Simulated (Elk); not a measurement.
## Does SrFeO3 carry moments in Elk?

Wanted: the moments of SrFeO3 and the energy gained by spin polarisation.

Program: Elk 11.2.3 (patched build). Level of theory: PBE; all-electron APW+lo, Dirac cores, scalar-relativistic bands. Results are calculated unless marked as measured.

The experiments to compare with:

For SrFeO3, cubic perovskite (floating-zone crystal annealed at 5 kbar oxygen, 2 K), “Neutron diffraction study of spin and charge ordering in SrFeO(3-delta)” (2012, arxiv:1207.0921) gives, by single-crystal neutron diffraction: moment (ordered Fe4+ moment in helical phase I) 2.96 ± 0.012 μB.

### 1. The structure

The structure is cubic, space group Pm-3m (No. 221). The conventional cell has a = 3.829 Å, b = 3.829 Å, c = 3.829 Å, α = 90.00°, β = 90.00°, γ = 90.00°. Nearest to Sr lie 12 O at 2.71 Å. Nearest to Fe lie 6 O at 1.91 Å. O has 2 Fe at 1.91 Å and 4 Sr at 2.71 Å nearest. Farther neighbours and most contacts between anions are not listed.

The cell comes from a database of computed structures and need not be the stable phase.

### 2. Start 1: ferro +

The parallel start comes first: it fits the smallest cell, keeps the most symmetry and shows whether parallel moments form.

The last three numbers of an atom's line are a seed field in its sphere. It points against the wanted moment and shrinks by the factor reducebf each loop.

The input, elk.in:

```
tasks
  0
  33
  73

xctype
  20

rgkmax
  7.0

nempty
  12

swidth
  0.003

reducebf
  0.6

epsengy
  1e-05

maxscl
  100

lmaxi
  3

nrmtscf
  0.5

spinpol
  .true.

sppath
  './'

avec
  7.23540945153 0.00000000000 0.00000000000
  0.00000000000 7.23540945153 0.00000000000
  0.00000000000 0.00000000000 7.23540945153

atoms
  3
  'Sr.in'
  1
  0.0000000000 0.0000000000 0.0000000000   0.000000 0.000000 0.000000
  'Fe.in'
  1
  0.5000000000 0.5000000000 0.5000000000   0.000000 0.000000 -0.300000
  'O.in'
  3
  0.0000000000 0.5000000000 0.5000000000   0.000000 0.000000 0.000000
  0.5000000000 0.0000000000 0.5000000000   0.000000 0.000000 0.000000
  0.5000000000 0.5000000000 0.0000000000   0.000000 0.000000 0.000000

ngridk
  6 6 6

plot3d
  0 0 0
  1 0 0
  0 1 0
  0 0 1
  20 20 20
```

Started as:

```console
$ OMP_NUM_THREADS=2 elk
```

Numbers of over 12 decimals in the logs are rounded to 6 here.

Log:

```text
┌─────────────────────────┐
│ Elk code version 11.2.3 │
└─────────────────────────┘

All units are atomic (Hartree, Bohr, etc.)

┌─────────────────────────────────────────────────┐
│ Ground-state run starting from atomic densities │
└─────────────────────────────────────────────────┘

Lattice vectors :
   7.235409452       0.000000000       0.000000000
   0.000000000       7.235409452       0.000000000
   0.000000000       0.000000000       7.235409452

Reciprocal lattice vectors :
  0.8683938828       0.000000000       0.000000000
   0.000000000      0.8683938828       0.000000000
   0.000000000       0.000000000      0.8683938828

Unit cell volume      :    378.7820050
Brillouin zone volume :   0.6548627183

Muffin-tin inner radius fraction :   0.1000000000E-01

Nuclei treated as point charges

Species : 1 (Sr)
 parameters loaded from : Sr.in
 name : strontium
 nuclear charge    :   -38.00000000
 electronic charge :    38.00000000
 atomic mass :    159721.4892
 muffin-tin radius :    2.600000000
 number of radial points in muffin-tin :    297
 inner part over the whole radius :   0.9826308362E-02
 number on inner part of muffin-tin    :    207
 approximate nuclear radius :   0.8067967193E-04
 number of mesh points to nuclear radius :     95
 atomic positions (lattice), magnetic fields (Cartesian) :
  1 :   0.00000000  0.00000000  0.00000000    0.00000000  0.00000000  0.00000000

Species : 2 (Fe)
 parameters loaded from : Fe.in
 name : iron
 nuclear charge    :   -26.00000000
 electronic charge :    26.00000000
 atomic mass :    101799.2075
 muffin-tin radius :    2.038688415
 number of radial points in muffin-tin :    249
 inner part over the whole radius :   0.9603928235E-02
 number on inner part of muffin-tin    :    171
 approximate nuclear radius :   0.7160107270E-04
 number of mesh points to nuclear radius :     77
 atomic positions (lattice), magnetic fields (Cartesian) :
  1 :   0.50000000  0.50000000  0.50000000    0.00000000  0.00000000 -0.30000000

Species : 3 (O)
 parameters loaded from : O.in
 name : oxygen
 nuclear charge    :   -8.000000000
 electronic charge :    8.000000000
 atomic mass :    29165.12205
 muffin-tin radius :    1.529016311
 number of radial points in muffin-tin :    149
 inner part over the whole radius :   0.9152111205E-02
 number on inner part of muffin-tin    :     99
 approximate nuclear radius :   0.5115538663E-04
 number of mesh points to nuclear radius :     39
 atomic positions (lattice), magnetic fields (Cartesian) :
  1 :   0.00000000  0.50000000  0.50000000    0.00000000  0.00000000  0.00000000
  2 :   0.50000000  0.00000000  0.50000000    0.00000000  0.00000000  0.00000000
  3 :   0.50000000  0.50000000  0.00000000    0.00000000  0.00000000  0.00000000

Total number of atoms per unit cell :    5
Total muffin-tin volume :    154.0357206
 ratio of muffin-tin to unit cell volume :   0.4066606083

Spin treatment :
 spin-polarised
 global magnetic field (Cartesian) :    0.000000000       0.000000000       0.000000000
 collinear magnetisation in z-direction

Number of Bravais lattice symmetries :   48
Number of crystal symmetries         :   48
Crystal has inversion symmetry
Real symmetric eigensolver will be used

k-point grid :      6     6     6
k-point offset :    0.000000000       0.000000000       0.000000000
k-point set is reduced with full crystal symmetry group
Total number of k-points :       20

Muffin-tin radius times maximum |G+k| :    7.000000000
 using average radius
Maximum |G+k| for APW functions       :    3.793734710
Maximum (1/2)|G+k|²                   :    7.196211524
Maximum |G| for potential and density :    12.00000000
Constant for pseudocharge density :    8
 order of it for each species :   15  15  15
 order of it for pair densities of each species (exact exchange by exxq0 0: 15) :   15  12   5
Radial integration step length :    1

G-vector grid sizes :     28    28    28
Number of G-vectors :    11067

Maximum angular momentum used for
 APW functions            :    8
 outer part of muffin-tin :    6
 inner part of muffin-tin :    3

Total nuclear charge    :   -88.00000000
Total core charge       :    44.00000000
Total valence charge    :    44.00000000
Total excess charge     :    0.000000000
Total electronic charge :    88.00000000

Effective Wigner radius, rₛ :    1.009111957

Number of empty states         :     60
Total number of valence states :    166
Total number of core states    :     44

Third-order local-orbitals added for an l without core states : T
Total number of local-orbitals :     55

Exchange-correlation functional :     20     0     0
 Perdew-Burke-Ernzerhof, Phys. Rev. Lett. 77, 3865 (1996)
 gradient requirement :    1
 generalised gradient approximation (GGA)

Smearing type :    3
 Fermi-Dirac
Smearing width :   0.3000000000E-02
Effective electronic temperature (K) :    947.3250744

Mixing type :    3
 Broyden mixing, J. Phys. A: Math. Gen. 17, L317 (1984)

Kohn-Sham potential initialised from atomic data

┌──────────────────────────────┐
│ Self-consistent loop started │
└──────────────────────────────┘

┌─────────────────┐
│ Loop number : 1 │
└─────────────────┘

Energies :
 Fermi                       :     0.172696
 sum of occupied eigenvalues :     -2727.6859658093
 electron kinetic            :      4785.9435975785
 core electron kinetic       :      4553.6419732059
 Coulomb                     :     -9278.2780365795
 Coulomb potential           :     -7274.7802672441
 nuclear-nuclear             :     -659.97597515106
 electron-nuclear            :     -9977.4824531997
 Hartree                     :      1359.1803917713
 Madelung                    :     -5640.8879029574
 xc potential                :     -238.67720826541
 xc effective B-field        :    -0.235838
 external B-field            :      0.000000
 exchange                    :     -182.89066141827
 correlation                 :     -3.907573
 electron entropic           :    -0.12878305203414E-02
 total energy                :     -4679.1339615111
 (external B-field energy excluded from total)

Density of states at Fermi energy :    44.55193251
 (states/Hartree/unit cell)

Estimated indirect band gap :   0.8021499125E-02
 from k-point 4 to k-point 5
Estimated direct band gap   :   0.1135066917E-01
 at k-point 2

Charges :
 core                        :    44.00000000
 valence                     :    44.00000000
 interstitial                :    6.907254144
 muffin-tins (core leakage)
  species : 1 (Sr)
   atom 1                    :    35.92261918     ( -0.4193195999E-04)
  species : 2 (Fe)
   atom 1                    :    22.94190119     ( -0.4618940017E-04)
  species : 3 (O)
[...]
species : 2 (Fe)
   atom 1                    :    3.232824573
  species : 3 (O)
   atom 1                    :   0.5806466281E-01
   atom 2                    :   0.5806466281E-01
   atom 3                    :   0.5806466281E-01
 total in muffin-tins        :    3.413736497
 total moment                :    3.627907620

┌─────────────────┐
│ Loop number : 2 │
└─────────────────┘

Energies :
 Fermi                       :     0.169458
 sum of occupied eigenvalues :     -2727.7090977361
 electron kinetic            :      4784.1024918967
 core electron kinetic       :      4552.4523502172
 Coulomb                     :     -9278.5181675042
 Coulomb potential           :     -7274.5345833717
 nuclear-nuclear             :     -659.97597515106
 electron-nuclear            :     -9978.2068079330
 Hartree                     :      1359.6646155798
 Madelung                    :     -5641.2508758184
 xc potential                :     -237.10533853193
 xc effective B-field        :    -0.235680
 external B-field            :      0.000000
 exchange                    :     -182.89496232747
 correlation                 :     -3.908363
 electron entropic           :    -0.12814073390201E-02
 total energy                :     -4681.2202826672
 (external B-field energy excluded from total)

Density of states at Fermi energy :    44.37676513
 (states/Hartree/unit cell)

Estimated indirect band gap :   0.8255147939E-02
 from k-point 4 to k-point 5
Estimated direct band gap   :   0.1153502481E-01
 at k-point 2

Charges :
 core                        :    44.00000000
 valence                     :    44.00000000
 interstitial                :    6.917314746
 muffin-tins (core leakage)
  species : 1 (Sr)
   atom 1                    :    35.92552113     ( -0.4194974630E-04)
  species : 2 (Fe)
   atom 1                    :    22.97927575     ( -0.4618940842E-04)
  species : 3 (O)
   atom 1                    :    7.392629458     ( -0.5696425379E-04)
   atom 2                    :    7.392629458     ( -0.5696425379E-04)
   atom 3                    :    7.392629458     ( -0.5696425379E-04)
 total in muffin-tins        :    81.08268525
 total calculated charge     :    87.99980477
 total charge                :    88.00000000
 error                       :   0.1952314436E-03

Moments :
 interstitial                :   0.2107908059
 muffin-tins
  species : 1 (Sr)
   atom 1                    :   0.6903943739E-02
  species : 2 (Fe)
   atom 1                    :    3.232498803
  species : 3 (O)
   atom 1                    :   0.5942598741E-01
   atom 2                    :   0.5942598741E-01
   atom 3                    :   0.5942598741E-01
 total in muffin-tins        :    3.417680709
 total moment                :    3.628471515

RMS change in Kohn-Sham potential (target) :    2.811019197     (  0.1000000000E-05)
Absolute change in total energy (target)   :    2.086321156     (  0.1000000000E-04)

[... loops 3 to 19 left out ...]

┌──────────────────┐
│ Loop number : 20 │
└──────────────────┘

Energies :
 Fermi                       :     0.265304
 sum of occupied eigenvalues :     -2717.4066223631
 electron kinetic            :      4790.8313717960
 core electron kinetic       :      4553.0205610893
 Coulomb                     :     -9282.5200990937
 Coulomb potential           :     -7265.4781470915
 nuclear-nuclear             :     -659.97597515106
 electron-nuclear            :     -9995.1060372150
 Hartree                     :      1372.5619132724
 Madelung                    :     -5649.7810255479
 xc potential                :     -242.58753048750
 xc effective B-field        :    -0.172317
 external B-field            :      0.000000
 exchange                    :     -182.92503943373
 correlation                 :     -3.934636
 electron entropic           :    -0.16316472121510E-02
 total energy                :     -4678.5500345596
 (external B-field energy excluded from total)

Density of states at Fermi energy :    58.75460367
 (states/Hartree/unit cell)

Estimated indirect band gap :   0.4787515060E-03
 from k-point 2 to k-point 5
Estimated direct band gap   :   0.1136556542E-02
 at k-point 5

Charges :
 core                        :    44.00000000
 valence                     :    44.00000000
 interstitial                :    7.159330852
 muffin-tins (core leakage)
  species : 1 (Sr)
   atom 1                    :    36.02687468     ( -0.4282720232E-04)
  species : 2 (Fe)
   atom 1                    :    24.06120929     ( -0.4618939648E-04)
  species : 3 (O)
   atom 1                    :    6.917528391     ( -0.5695854456E-04)
   atom 2                    :    6.917528391     ( -0.5695854456E-04)
   atom 3                    :    6.917528391     ( -0.5695854456E-04)
 total in muffin-tins        :    80.84066915
 total calculated charge     :    87.99994759
 total charge                :    88.00000000
 error                       :   0.5240803384E-04

Moments :
 interstitial                :   0.1626396889
 muffin-tins
  species : 1 (Sr)
   atom 1                    :   0.1276477295E-01
  species : 2 (Fe)
   atom 1                    :    2.767020085
  species : 3 (O)
   atom 1                    :   0.1405944194
   atom 2                    :   0.1405944194
   atom 3                    :   0.1405944194
 total in muffin-tins        :    3.201568116
 total moment                :    3.364207805

RMS change in Kohn-Sham potential (target) :   0.2004675027E-06 (  0.1000000000E-05)
Absolute change in total energy (target)   :   0.7179921340E-05 (  0.1000000000E-04)

Convergence targets achieved

┌──────────────────┐
│ Loop number : 21 │
└──────────────────┘

Energies :
 Fermi                       :     0.265304
 sum of occupied eigenvalues :     -2717.4066190482
 electron kinetic            :      4790.8313689152
 core electron kinetic       :      4553.0205621749
 Coulomb                     :     -9282.5200945287
 Coulomb potential           :     -7265.4781497471
 nuclear-nuclear             :     -659.97597515106
 electron-nuclear            :     -9995.1060255965
 Hartree                     :      1372.5619062189
 Madelung                    :     -5649.7810196551
 xc potential                :     -242.58752237538
 xc effective B-field        :    -0.172316
 external B-field            :      0.000000
 exchange                    :     -182.92503861273
 correlation                 :     -3.934636
 electron entropic           :    -0.16316558495620E-02
 total energy                :     -4678.5500320986
 (external B-field energy excluded from total)

Density of states at Fermi energy :    58.75506195
 (states/Hartree/unit cell)

Estimated indirect band gap :   0.4787453706E-03
 from k-point 2 to k-point 5
Estimated direct band gap   :   0.1136233969E-02
 at k-point 5

Charges :
 core                        :    44.00000000
 valence                     :    44.00000000
 interstitial                :    7.159330716
 muffin-tins (core leakage)
  species : 1 (Sr)
   atom 1                    :    36.02687463     ( -0.4282720063E-04)
  species : 2 (Fe)
   atom 1                    :    24.06120927     ( -0.4618940153E-04)
  species : 3 (O)
   atom 1                    :    6.917528461     ( -0.5695854393E-04)
   atom 2                    :    6.917528461     ( -0.5695854393E-04)
   atom 3                    :    6.917528461     ( -0.5695854393E-04)
 total in muffin-tins        :    80.84066928
 total calculated charge     :    87.99994759
 total charge                :    88.00000000
 error                       :   0.5240808368E-04

Moments :
 interstitial                :   0.1626393877
 muffin-tins
  species : 1 (Sr)
   atom 1                    :   0.1276472061E-01
  species : 2 (Fe)
   atom 1                    :    2.767012194
  species : 3 (O)
   atom 1                    :   0.1405941770
   atom 2                    :   0.1405941770
   atom 3                    :   0.1405941770
 total in muffin-tins        :    3.201559446
 total moment                :    3.364198834

┌──────────────────────────────┐
│ Self-consistent loop stopped │
└──────────────────────────────┘

Wrote STATE.OUT
```

Wall time 3 min (2 threads of Intel Xeon 6975P-C (Granite Rapids), shared host); peak memory 0.11 GiB; 5.7 min of CPU time.

Spin moment in the muffin-tin sphere by atom:

```csv
atom,spin moment in the muffin-tin sphere (μB)
Sr1,0.01
Fe2,2.77
O3,0.14
O4,0.14
O5,0.14
```

Numbers from this step:

| Item | Value |
| --- | --- |
| density of states at the Fermi level | 2.159 states/eV/cell |
| moment between the spheres | 0.1626 μB |
| magnetization | 3.364 μB |
| final state | ferromagnetic |

After 21 cycles the largest moment stands at 2.77 μB.

(Continued in part 2 of 2.)

[Logs and program files are shortened in this print: banners, set-up blocks, solver, clock and traceback lines can be left out without a mark of their own.]

[Logs are printed without paths, hosts, clocks, repeated set-up lines and the standing remarks that a program may print on its own settings, such as how far it seeks lower states.]

[Hosts, paths, dates, database ids (printed as entryN), source tags and the programs' standing remarks are cut or masked in the printed files.]

[Where a cell is said to come from a database of computed structures, the database is the Materials Project.]
